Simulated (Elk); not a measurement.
# Dielectric function and optical constants of PbO2 (Plattnerite)

Aim: the dielectric function of PbO2 (Plattnerite), and the optical constants that follow from it.

Method: DFT, LDA, all-electron APW+lo, Dirac cores, scalar-relativistic bands, independent-particle optical response without local fields, in Elk 11.2.3 (patched build).

**1. The starting structure**

The structure is tetragonal, space group P4_2/mnm (No. 136). Conventional cell: a = 4.958 Å, b = 4.958 Å, c = 3.388 Å, α = 90.00°, β = 90.00°, γ = 90.00°. Pb has 6 O at 2.15 to 2.17 Å nearest. Nearest to O lie 3 Pb at 2.15 to 2.17 Å. Farther neighbours and most contacts between anions are not listed.

**2. Ground state**

First the ground state: is it a metal or has it a gap?

This step: DFT, LDA, all-electron APW+lo, Dirac cores, scalar-relativistic bands, ground state (Elk 11.2.3 (patched build)).

The input, elk.in:

```
tasks
  0
  120

xctype
  3

nempty
  8

lorbcnd
  .true.

rgkmax
  7.0

swidth
  0.0018375

maxscl
  100

epsengy
  1e-05

sppath
  './'

avec
  9.368695208057 0.000000000000 0.000000000000
  0.000000000000 9.368695208057 0.000000000000
  0.000000000000 0.000000000000 6.402203137620

atoms
  2
  'Pb.in'
  2
  0.500000000000 0.500000000000 0.500000000000   0.000 0.000 0.000
  0.000000000000 0.000000000000 0.000000000000   0.000 0.000 0.000
  'O.in'
  4
  0.807200000000 0.192800000000 0.500000000000   0.000 0.000 0.000
  0.692800000000 0.692800000000 0.000000000000   0.000 0.000 0.000
  0.192800000000 0.807200000000 0.500000000000   0.000 0.000 0.000
  0.307200000000 0.307200000000 0.000000000000   0.000 0.000 0.000

ngridk
  5 5 7
```

On the command line:

```
$ OMP_NUM_THREADS=4 elk
```

Numbers of over 12 decimals in the logs are rounded to 6 here.

Log:

```text
┌─────────────────────────┐
│ Elk code version 11.2.3 │
└─────────────────────────┘

All units are atomic (Hartree, Bohr, etc.)

┌─────────────────────────────────────────────────┐
│ Ground-state run starting from atomic densities │
└─────────────────────────────────────────────────┘

Lattice vectors :
   9.368695208       0.000000000       0.000000000
   0.000000000       9.368695208       0.000000000
   0.000000000       0.000000000       6.402203138

Reciprocal lattice vectors :
  0.6706574574       0.000000000       0.000000000
   0.000000000      0.6706574574       0.000000000
   0.000000000       0.000000000      0.9814098635

Unit cell volume      :    561.9370542
Brillouin zone volume :   0.4414199270

Muffin-tin inner radius fraction :   0.1000000000E-01

Nuclei treated as point charges

Species : 1 (Pb)
 parameters loaded from : Pb.in
 name : lead
 nuclear charge    :   -82.00000000
 electronic charge :    82.00000000
 atomic mass :    377702.4943
 muffin-tin radius :    2.447075805
 number of radial points in muffin-tin :    697
 inner part over the whole radius :   0.9907275719E-02
 number on inner part of muffin-tin    :    499
 approximate nuclear radius :   0.1047603524E-03
 number of mesh points to nuclear radius :    265
 atomic positions (lattice), magnetic fields (Cartesian) :
  1 :   0.00000000  0.00000000  0.00000000    0.00000000  0.00000000  0.00000000
  2 :   0.50000000  0.50000000  0.50000000    0.00000000  0.00000000  0.00000000

Species : 2 (O)
 parameters loaded from : O.in
 name : oxygen
 nuclear charge    :   -8.000000000
 electronic charge :    8.000000000
 atomic mass :    29165.12205
 muffin-tin radius :    1.573120160
 number of radial points in muffin-tin :    297
 inner part over the whole radius :   0.9645189364E-02
 number on inner part of muffin-tin    :    203
 approximate nuclear radius :   0.5115538663E-04
 number of mesh points to nuclear radius :     88
 atomic positions (lattice), magnetic fields (Cartesian) :
  1 :   0.30720000 -0.30720000  0.00000000    0.00000000  0.00000000  0.00000000
  2 :   0.19280000  0.19280000  0.50000000    0.00000000  0.00000000  0.00000000
  3 :  -0.30720000  0.30720000  0.00000000    0.00000000  0.00000000  0.00000000
  4 :  -0.19280000 -0.19280000  0.50000000    0.00000000  0.00000000  0.00000000

Total number of atoms per unit cell :    6
Total muffin-tin volume :    187.9891634
 ratio of muffin-tin to unit cell volume :   0.3345377601

Spin treatment :
 spin-unpolarised

Number of Bravais lattice symmetries :   16
Number of crystal symmetries         :   16
Crystal has inversion symmetry
Real symmetric eigensolver will be used

k-point grid :      5     5     7
k-point offset :    0.000000000       0.000000000       0.000000000
k-point set is reduced with full crystal symmetry group
Total number of k-points :       24

Muffin-tin radius times maximum |G+k| :    7.000000000
 using average radius
Maximum |G+k| for APW functions       :    3.754481157
Maximum (1/2)|G+k|²                   :    7.048064379
Maximum |G| for potential and density :    12.00000000
Constant for pseudocharge density :    7
 order of it for each species :   14  14
 order of it for pair densities of each species (exact exchange by exxq0 0: 14) :   14   5
Radial integration step length :    1

G-vector grid sizes :     36    36    25
Number of G-vectors :    16397

Maximum angular momentum used for
 APW functions            :    8
 outer part of muffin-tin :    6
 inner part of muffin-tin :    2

Total nuclear charge    :   -196.0000000
Total core charge       :    144.0000000
Total valence charge    :    52.00000000
Total excess charge     :    0.000000000
Total electronic charge :    196.0000000

Effective Wigner radius, rₛ :   0.8812808435

Number of empty states         :     48
Total number of valence states :     75
Total number of core states    :    144

Conduction state local-orbitals added automatically
Third-order local-orbitals added for an l without core states : F
Total number of local-orbitals :    344

Exchange-correlation functional :      3     0     0
 Perdew-Wang/Ceperley-Alder, Phys. Rev. B 45, 13244 (1992)
 gradient requirement :    0
 local density approximation (LDA)

Smearing type :    3
 Fermi-Dirac
Smearing width :   0.1837500000E-02
Effective electronic temperature (K) :    580.2366081

Mixing type :    3
 Broyden mixing, J. Phys. A: Math. Gen. 17, L317 (1984)

Kohn-Sham potential initialised from atomic data

┌──────────────────────────────┐
│ Self-consistent loop started │
└──────────────────────────────┘

┌─────────────────┐
│ Loop number : 1 │
└─────────────────┘

Energies :
 Fermi                       :    -0.32578502475075E-01
 sum of occupied eigenvalues :     -26037.734386971
 electron kinetic            :      48994.703811603
 core electron kinetic       :      48667.907739106
 Coulomb                     :     -90338.260238510
 Coulomb potential           :     -73987.700773103
 nuclear-nuclear             :     -3170.3862944063
 electron-nuclear            :     -100399.27795583
 Hartree                     :      13231.404011726
 Madelung                    :     -53344.409851958
 xc potential                :     -1044.7374254701
 exchange                    :     -771.47059761097
 correlation                 :     -19.550086192780
 electron entropic           :    -0.19183802732041E-06
 total energy                :     -42134.577110903

Density of states at Fermi energy :   0.5347551024E-02
 (states/Hartree/unit cell)

Estimated indirect band gap :   0.3365919812E-01
 from k-point 21 to k-point 1
Estimated direct band gap   :   0.3958218399E-01
 at k-point 1

Charges :
 core                        :    144.0000000
 valence                     :    52.00000000
 interstitial                :    7.997066626
 muffin-tins (core leakage)
  species : 1 (Pb)
   atom 1                    :    79.04812145     (  0.6799317839E-02)
   atom 2                    :    79.04812145     (  0.6799317839E-02)
  species : 2 (O)
   atom 1                    :    7.476672617     ( -0.4195666136E-05)
   atom 2                    :    7.476672617     ( -0.4195666136E-05)
   atom 3                    :    7.476672617     ( -0.4195666136E-05)
   atom 4                    :    7.476672617     ( -0.4195666136E-05)
 total in muffin-tins        :    188.0029334
 total calculated charge     :    195.9828174
 total charge                :    196.0000000
 error                       :   0.1718264333E-01

┌─────────────────┐
│ Loop number : 2 │
└─────────────────┘

Energies :
 Fermi                       :    -0.30279794297448E-01
 sum of occupied eigenvalues :     -26037.770786683
 electron kinetic            :      48993.133572107
 core electron kinetic       :      48667.457106594
 Coulomb                     :     -90338.402464190
 Coulomb potential           :     -73987.237576665
 nuclear-nuclear             :     -3170.3862944063
 electron-nuclear            :     -100400.00962181
 Hartree                     :      13231.993452031
 Madelung                    :     -53344.783675858
 xc potential                :     -1043.6667821249
 exchange                    :     -771.45375899380
 correlation                 :     -19.549178162879
 electron entropic           :    -0.30291646501357E-06
 total energy                :     -42136.271829543

Density of states at Fermi energy :   0.8866933122E-02
 (states/Hartree/unit cell)

Estimated indirect band gap :   0.3178493651E-01
 from k-point 21 to k-point 1
Estimated direct band gap   :   0.3727597575E-01
 at k-point 1

Charges :
 core                        :    144.0000000
 valence                     :    52.00000000
 interstitial                :    8.022775470
 muffin-tins (core leakage)
  species : 1 (Pb)
   atom 1                    :    79.06005167     (  0.6787616087E-02)
   atom 2                    :    79.06005167     (  0.6787616087E-02)
  species : 2 (O)
   atom 1                    :    7.464280296     ( -0.4195461364E-05)
   atom 2                    :    7.464280296     ( -0.4195461364E-05)
   atom 3                    :    7.464280296     ( -0.4195461364E-05)
   atom 4                    :    7.464280296     ( -0.4195461364E-05)
 total in muffin-tins        :    187.9772245
 total calculated charge     :    195.9828537
 total charge                :    196.0000000
 error                       :   0.1714633209E-01

RMS change in Kohn-Sham potential (target) :   0.2953277514     (  0.1000000000E-05)
Absolute change in total energy (target)   :    1.694718640     (  0.1000000000E-04)

[... 14 loops left out ...]

┌──────────────────┐
│ Loop number : 17 │
└──────────────────┘

Energies :
 Fermi                       :     0.159889
 sum of occupied eigenvalues :     -26021.992235332
 electron kinetic            :      48997.329990864
 core electron kinetic       :      48668.697659990
 Coulomb                     :     -90340.917577879
 Coulomb potential           :     -73970.278729450
 nuclear-nuclear             :     -3170.3862944063
 electron-nuclear            :     -100421.54552542
 Hartree                     :      13251.014241947
 Madelung                    :     -53355.778213154
 xc potential                :     -1049.0434967461
 exchange                    :     -770.82448158138
 correlation                 :     -19.517236326431
 electron entropic           :    -0.74234555213656E-04
 total energy                :     -42133.929379157

Density of states at Fermi energy :    5.015050906
 (states/Hartree/unit cell)

Estimated indirect band gap :   0.5233159518E-02
 from k-point 7 to k-point 1
Estimated direct band gap   :   0.1359792519E-01
 at k-point 2

Charges :
 core                        :    144.0000000
 valence                     :    52.00000000
 interstitial                :    8.923012377
 muffin-tins (core leakage)
  species : 1 (Pb)
   atom 1                    :    79.52501070     (  0.6375425216E-02)
   atom 2                    :    79.52501070     (  0.6375425216E-02)
  species : 2 (O)
   atom 1                    :    7.006741558     ( -0.4192856021E-05)
   atom 2                    :    7.006741558     ( -0.4192856021E-05)
   atom 3                    :    7.006741558     ( -0.4192856021E-05)
   atom 4                    :    7.006741558     ( -0.4192856021E-05)
 total in muffin-tins        :    187.0769876
 total calculated charge     :    195.9841892
 total charge                :    196.0000000
 error                       :   0.1581078296E-01

RMS change in Kohn-Sham potential (target) :   0.4882095879E-08 (  0.1000000000E-05)
Absolute change in total energy (target)   :   0.8555405657E-05 (  0.1000000000E-04)

Convergence targets achieved

┌──────────────────┐
│ Loop number : 18 │
└──────────────────┘

Energies :
 Fermi                       :     0.159889
 sum of occupied eigenvalues :     -26021.992235628
 electron kinetic            :      48997.329990491
 core electron kinetic       :      48668.697659643
 Coulomb                     :     -90340.917577830
 Coulomb potential           :     -73970.278729458
 nuclear-nuclear             :     -3170.3862944063
 electron-nuclear            :     -100421.54552531
 Hartree                     :      13251.014241886
 Madelung                    :     -53355.778213101
 xc potential                :     -1049.0434966604
 exchange                    :     -770.82448158038
 correlation                 :     -19.517236326337
 electron entropic           :    -0.74234555767847E-04
 total energy                :     -42133.929379480

Density of states at Fermi energy :    5.015050988
 (states/Hartree/unit cell)

Estimated indirect band gap :   0.5233159542E-02
 from k-point 7 to k-point 1
Estimated direct band gap   :   0.1359792467E-01
 at k-point 2

Charges :
 core                        :    144.0000000
 valence                     :    52.00000000
 interstitial                :    8.923012386
 muffin-tins (core leakage)
  species : 1 (Pb)
   atom 1                    :    79.52501069     (  0.6375425217E-02)
   atom 2                    :    79.52501069     (  0.6375425217E-02)
  species : 2 (O)
   atom 1                    :    7.006741556     ( -0.4192856331E-05)
   atom 2                    :    7.006741556     ( -0.4192856331E-05)
   atom 3                    :    7.006741556     ( -0.4192856331E-05)
   atom 4                    :    7.006741556     ( -0.4192856331E-05)
 total in muffin-tins        :    187.0769876
 total calculated charge     :    195.9841892
 total charge                :    196.0000000
 error                       :   0.1581078295E-01

┌──────────────────────────────┐
│ Self-consistent loop stopped │
└──────────────────────────────┘

Warning : core states of species 1 leak from the muffin-tin :   0.6375425217E-02

Wrote STATE.OUT
```

The job ended after 59 s (4 threads of Arm Neoverse N1, shared host; peak memory 0.23 GiB).

This step gave:

- total energy: -42134 Ha
- Fermi energy: 4.351 eV
- DOS at the Fermi level: 0.1843 states/eV/cell

There are states at the Fermi level within the smearing, so the occupations stay smeared and the carriers get a Drude term.

(Continued in part 2 of 2.)

[Machine, clock and banner lines and Python warnings are left out of the logs.]

[Logs are printed without paths, hosts, clocks, repeated set-up lines and the standing remarks that a program may print on its own settings, such as how far it seeks lower states.]

[Hosts, paths, dates, database ids (printed as entryN), source tags and the programs' standing remarks are cut or masked in the printed files.]
